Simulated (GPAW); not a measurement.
# A GW run on GaP (F-43m) in GPAW, with inputs changed

What do changed inputs do to GW on GaP (F-43m)?

Calculated with GPAW 26.7.0; LDA and many-body steps on it, plane waves.

## (1) The structure

The structure is cubic, space group F-43m (No. 216). Conventional cell: a = 5.450 Å, b = 5.450 Å, c = 5.450 Å, α = 90.00°, β = 90.00°, γ = 90.00°. Nearest to Ga lie 4 P at 2.36 Å. P has 4 Ga at 2.36 Å nearest. Farther neighbours are not listed.

Coordinates:

```xyz
2
Lattice="0.0000 2.7252 2.7252 2.7252 0.0000 2.7252 2.7252 2.7252 0.0000" Properties=species:S:1:pos:R:3 pbc="T T T"
Ga    0.0000    0.0000    0.0000
P     1.3626    1.3626    1.3626
```

The cell and positions come from the Crystallography Open Database and are kept as given unless a step says otherwise.

## (2) Base

This step: GPAW 26.7.0; G0W0 on LDA, plane waves, PAW.

Now the one-shot GW correction: screening in the RPA, then the self-energy of the levels asked for.

Input file run.py:

```python
import json
import numpy as np
from gpaw.mpi import world
from gpaw.response.g0w0 import G0W0

gw = G0W0('full.gpw',
    filename='gw',
    kpts=[0, 5],
    bands=(2, 6),
    ecut=125,
    nbands=128,
    integrate_gamma='WS',
    mpa={'npoles': 4, 'wrange': [0, 40], 'varpi': 20.0, 'eta0': 0.01, 'eta_rest': 1.0, 'alpha': 1})
gw.calculate()
res = {mode: {k: v for k, v in r.items() if k != 'sigma_eskwn'}
       for mode, r in gw.all_results.items()}

if world.rank == 0:
    with open('result.json', 'w') as f:
        json.dump(res, f, default=lambda x: x.tolist())
```

Run with:

```
$ mpirun -n 4 gpaw python run.py
```

Numbers of over 12 decimals in the logs are rounded to 6 here.

The program printed:

```text
Using integrator: PointIntegrator
FrequencyGridDescriptor(from 0.000+0.010j to 40.000+20.000j eV, 8 points)
Nonperiodic BCs:  [False False False]
Using integrator: PointIntegrator
FrequencyGridDescriptor(from 0.000+0.010j to 40.000+20.000j eV, 8 points)
Nonperiodic BCs:  [False False False]
  ___  _ _ _
 |   || | | |
 | | || | | |
 |__ ||_____|
 |___|

BZ k-points: Symmetries present (total): 24

  [... matrices ...]
64 k-points: 4 x 4 x 4 Monkhorst-Pack grid + [1/8,1/8,1/8]
8 k-points in the irreducible part of the Brillouin zone
       k-points in crystal coordinates                weights
   0:     0.00000000    0.00000000    0.00000000          1/64
   1:     0.25000000    0.25000000    0.00000000          6/64
   2:     0.25000000    0.25000000    0.25000000          8/64
   3:     0.50000000    0.25000000   -0.25000000          6/64
   4:     0.50000000    0.25000000    0.25000000         12/64
   5:     0.50000000    0.50000000    0.00000000          3/64
   6:     0.50000000    0.50000000    0.25000000         24/64
   7:     0.50000000    0.50000000    0.50000000          4/64

Distributing spins, k-points and bands (1 x 2 x 4) over 4 processes
Number of blocks: 1

Quasi particle states:
k-points (IBZ indices): [0, 5]
Band range: (2, 6)
  [... matrices ...]
Computational parameters:
Plane wave cut-off: 125 eV
Number of bands: 128
Coulomb cutoff: None
Broadening: 0.1 eV

fxc modes: GW
Kernel: RPA
Using multipole approximation:
  Number of poles: 4
  Energy range: Re(E[-1]) = 1.470 Hartree
  Imaginary range: Im(E[-1]) = 0.735 Hartree
  Imaginary shift: Im(E[1]) = 0.037 Hartree
  Imaginary Origin shift: Im(E[0])= 0.000 Hartree
Summing all q:

Calculating screened Coulomb potential
No Coulomb truncation
FrequencyGridDescriptor(from 0.000+0.010j to 40.000+20.000j eV, 8 points)
Removing empty qpoint cache files...

Calculating chi0 body with:
    Ground state adapter containing:
    Number of spins: 1
    Number of kpoints: 64
    Number of irreducible kpoints: 8
    Number of completely occupied states: 4
    Number of partially occupied states: 4
    Occupied states memory: 0.48828125 M / cpu

    Linear response parametrization:
    q_c: [0.0, 0.0, 0.0]
    Number of frequency points: 8
    Planewave cutoff: 125.0
    Number of bands: 128
    Number of planewaves: 137
    Broadening (eta): 1e-06
    comm.size: 4
    kncomm.size: 4
    blockcomm.size: 1

    Memory estimate of potentially large arrays:
        chi0_wGG: 2.291138 M / cpu
Integrating chi0 body.

Symmetries of q_c:
    Direct symmetries (Uq -> q): 24
    Indirect symmetries (TUq -> q): 24
In total 48 allowed symmetries.

  [... matrices ...]
8 groups of equivalent kpoints. 87.5% reduction.

Integral kind: response function
Integrating chi0 head and wings.

Symmetries of q_c:
    Direct symmetries (Uq -> q): 24
    Indirect symmetries (TUq -> q): 24
In total 48 allowed symmetries.

  [... matrices ...]
8 groups of equivalent kpoints. 87.5% reduction.

Integral kind: response function wings

Calculating chi0 body with:
    Ground state adapter containing:
    Number of spins: 1
    Number of kpoints: 64
    Number of irreducible kpoints: 8
    Number of completely occupied states: 4
    Number of partially occupied states: 4
    Occupied states memory: 0.48828125 M / cpu

    Linear response parametrization:
[... the further q-points ...]

Results:
f:      Occupation numbers
eps:     KS-eigenvalues [eV]
vxc:     KS vxc [eV]
exx:     Exact exchange [eV]
sigma:   Self-energies [eV]
dsigma:  Self-energy derivatives
Z:       Renormalization factors
qp:      QP-energies [eV]

k-point 0 (0): (0.000, 0.000, 0.000)                GW
band       f     eps     vxc     exx   sigma  dsigma       Z      qp
                                                                   GW
   2   1.000   4.711 -15.047 -16.628   1.085  -0.302   0.768   4.331
   3   1.000   4.711 -15.047 -16.628   1.085  -0.302   0.768   4.331
   4   0.000   6.398 -15.761 -10.780  -3.855  -0.284   0.779   7.274
   5   0.000   8.546 -12.381  -7.466  -4.094  -0.283   0.779   9.186

k-point 1 (5): (0.500, 0.500, 0.000)                GW
band       f     eps     vxc     exx   sigma  dsigma       Z      qp
                                                                   GW
   2   1.000   2.021 -13.297 -15.901   2.075  -0.334   0.750   1.624
   3   1.000   2.021 -13.297 -15.901   2.075  -0.334   0.750   1.624
   4   0.000   6.224 -10.622  -6.456  -3.769  -0.257   0.796   6.541
   5   0.000   6.422 -11.922  -7.512  -3.770  -0.269   0.788   6.926
```

Run time: 32 s. Hardware: 4 MPI ranks of Arm Neoverse V1, shared host; peak memory 1 GiB.

This step gave:

| Item | Value |
| --- | --- |
| G0W0 gap on the points computed | 2.210 eV |
| least direct G0W0 gap on the computed points | 2.944 eV |
| Z at the valence top | 0.7678 |
| Z at the conduction bottom | 0.7958 |
| starting gap on the mesh | 1.514 eV |
| k of the valence top | 0, 0, 0 |
| k of the conduction bottom | 0.5, 0.5, 0 |

The gap on the mesh goes from 1.51 eV to 2.21 eV, a correction of +0.70 eV.

## (3) Number of poles

Changes to run.py since step 2:

```diff
@@ -12,3 +12,3 @@
     integrate_gamma='WS',
-    mpa={'npoles': 4, 'wrange': [0, 40], 'varpi': 20.0, 'eta0': 0.01, 'eta_rest': 1.0, 'alpha': 1})
+    mpa={'npoles': 8, 'wrange': [0, 30], 'varpi': 20.0, 'eta0': 0.01, 'eta_rest': 1.0, 'alpha': 1})
 gw.calculate()
```

Run with:

```
$ mpirun -n 4 gpaw python run.py
```

The program printed:

```text
Using integrator: PointIntegrator
FrequencyGridDescriptor(from 0.000+0.010j to 30.000+20.000j eV, 16 points)
Nonperiodic BCs:  [False False False]
Using integrator: PointIntegrator
FrequencyGridDescriptor(from 0.000+0.010j to 30.000+20.000j eV, 16 points)
Nonperiodic BCs:  [False False False]
  ___  _ _ _
 |   || | | |
 | | || | | |
 |__ ||_____|
 |___|

BZ k-points: Symmetries present (total): 24

  [... matrices ...]
64 k-points: 4 x 4 x 4 Monkhorst-Pack grid + [1/8,1/8,1/8]
8 k-points in the irreducible part of the Brillouin zone
       k-points in crystal coordinates                weights
   0:     0.00000000    0.00000000    0.00000000          1/64
   1:     0.25000000    0.25000000    0.00000000          6/64
   2:     0.25000000    0.25000000    0.25000000          8/64
[...]
6:     0.50000000    0.50000000    0.25000000         24/64
   7:     0.50000000    0.50000000    0.50000000          4/64

Distributing spins, k-points and bands (1 x 2 x 4) over 4 processes
Number of blocks: 1

Quasi particle states:
k-points (IBZ indices): [0, 5]
Band range: (2, 6)
  [... matrices ...]
Computational parameters:
Plane wave cut-off: 125 eV
Number of bands: 128
Coulomb cutoff: None
Broadening: 0.1 eV

fxc modes: GW
Kernel: RPA
Using multipole approximation:
  Number of poles: 8
  Energy range: Re(E[-1]) = 1.102 Hartree
  Imaginary range: Im(E[-1]) = 0.735 Hartree
  Imaginary shift: Im(E[1]) = 0.037 Hartree
  Imaginary Origin shift: Im(E[0])= 0.000 Hartree
Summing all q:

Calculating screened Coulomb potential
No Coulomb truncation
FrequencyGridDescriptor(from 0.000+0.010j to 30.000+20.000j eV, 16 points)
Removing empty qpoint cache files...

Calculating chi0 body with:
    Ground state adapter containing:
    Number of spins: 1
[...]
Number of frequency points: 16
    Planewave cutoff: 125.0
    Number of bands: 128
    Number of planewaves: 137
    Broadening (eta): 1e-06
    comm.size: 4
    kncomm.size: 4
    blockcomm.size: 1

    Memory estimate of potentially large arrays:
        chi0_wGG: 4.582275390625 M / cpu
Integrating chi0 body.

Symmetries of q_c:
    Direct symmetries (Uq -> q): 24
    Indirect symmetries (TUq -> q): 24
In total 48 allowed symmetries.

  [... matrices ...]
8 groups of equivalent kpoints. 87.5% reduction.

Integral kind: response function
Integrating chi0 head and wings.

Symmetries of q_c:
    Direct symmetries (Uq -> q): 24
    Indirect symmetries (TUq -> q): 24
In total 48 allowed symmetries.

  [... matrices ...]
8 groups of equivalent kpoints. 87.5% reduction.

Integral kind: response function wings

Calculating chi0 body with:
    Ground state adapter containing:
    Number of spins: 1
    Number of kpoints: 64
    Number of irreducible kpoints: 8
    Number of completely occupied states: 4
    Number of partially occupied states: 4
    Occupied states memory: 0.48828125 M / cpu

    Linear response parametrization:
[... the further q-points ...]

Results:
f:      Occupation numbers
eps:     KS-eigenvalues [eV]
vxc:     KS vxc [eV]
exx:     Exact exchange [eV]
sigma:   Self-energies [eV]
dsigma:  Self-energy derivatives
Z:       Renormalization factors
qp:      QP-energies [eV]

k-point 0 (0): (0.000, 0.000, 0.000)                GW
band       f     eps     vxc     exx   sigma  dsigma       Z      qp
                                                                   GW
   2   1.000   4.711 -15.047 -16.628   1.099  -0.308   0.764   4.342
   3   1.000   4.711 -15.047 -16.628   1.099  -0.308   0.764   4.342
   4   0.000   6.398 -15.761 -10.780  -3.837  -0.290   0.775   7.284
[...]
k-point 1 (5): (0.500, 0.500, 0.000)                GW
band       f     eps     vxc     exx   sigma  dsigma       Z      qp
                                                                   GW
[...]
4   0.000   6.224 -10.622  -6.456  -3.751  -0.262   0.792   6.553
   5   0.000   6.422 -11.922  -7.512  -3.753  -0.275   0.785   6.937
```

Wall time 1.7 min (4 MPI ranks); peak memory 1.4 GiB.

Numbers from this step:

```
G0W0 gap on the points computed              : 2.211 eV
least direct G0W0 gap on the computed points : 2.942 eV
Z at the valence top                         : 0.7643
Z at the conduction bottom                   : 0.7924
starting gap on the mesh                     : 1.514 eV
k of the valence top                         : 0, 0, 0
k of the conduction bottom                   : 0.5, 0.5, 0
```

Against G0W0 in GPAW (4×4×4 mesh, 128 bands, screening to 125 eV, multipole), the gap moves by +0.001 eV.

## (4) The runs together

Times are wall times on 4 MPI ranks of Arm Neoverse V1, shared host, good to a factor of about two.

```
            run   mesh  bands  screening cutoff (eV)  DFT gap (eV)  gap on the mesh (eV)  direct (eV)     time
           base  4×4×4    128                    125         1.514                 2.210        2.944     32 s
number of poles  4×4×4    128                    125         1.514                 2.211        2.942  1.7 min
```

## (5) Outcome

```json
{"base": "2.210 eV", "number of poles": "2.211 eV", "known limits": "not at the basis limit; no spin-orbit coupling; coarse k mesh"}
```

What this shows: Number of poles: +0.001 eV against base. Bands and cutoff are finite, so the gap is not at the basis limit. The miss can reach some tenths of an eV and take either sign; the mesh is an error of its own. These stock PAW sets were not made for GW; the filled d or f shell of Ga lies in the frozen core, which bears on start and correction. In the G0W0 runs levels were corrected at 2 k points alone, so a gap called «on the mesh» is the least over those, and an edge elsewhere would be missed. The 4×4×4 mesh is coarse for this cell, which bears on the long-range parts of exchange and screening. The many-body steps are scalar-relativistic: spin-orbit coupling is not in them.

[Paths, hosts, dates, memory and timing lines, banners, echoed tables and standing remarks are left out of the program output.]

[Logs are printed without paths, hosts, clocks, repeated set-up lines and the standing remarks that a program may print on its own settings, such as how far it seeks lower states.]

[Runs of the session that timed out or met a known fault of the program may be left out.]

[Hosts, paths, dates, database ids (printed as entryN), source tags and the programs' standing remarks are cut or masked in the printed files.]
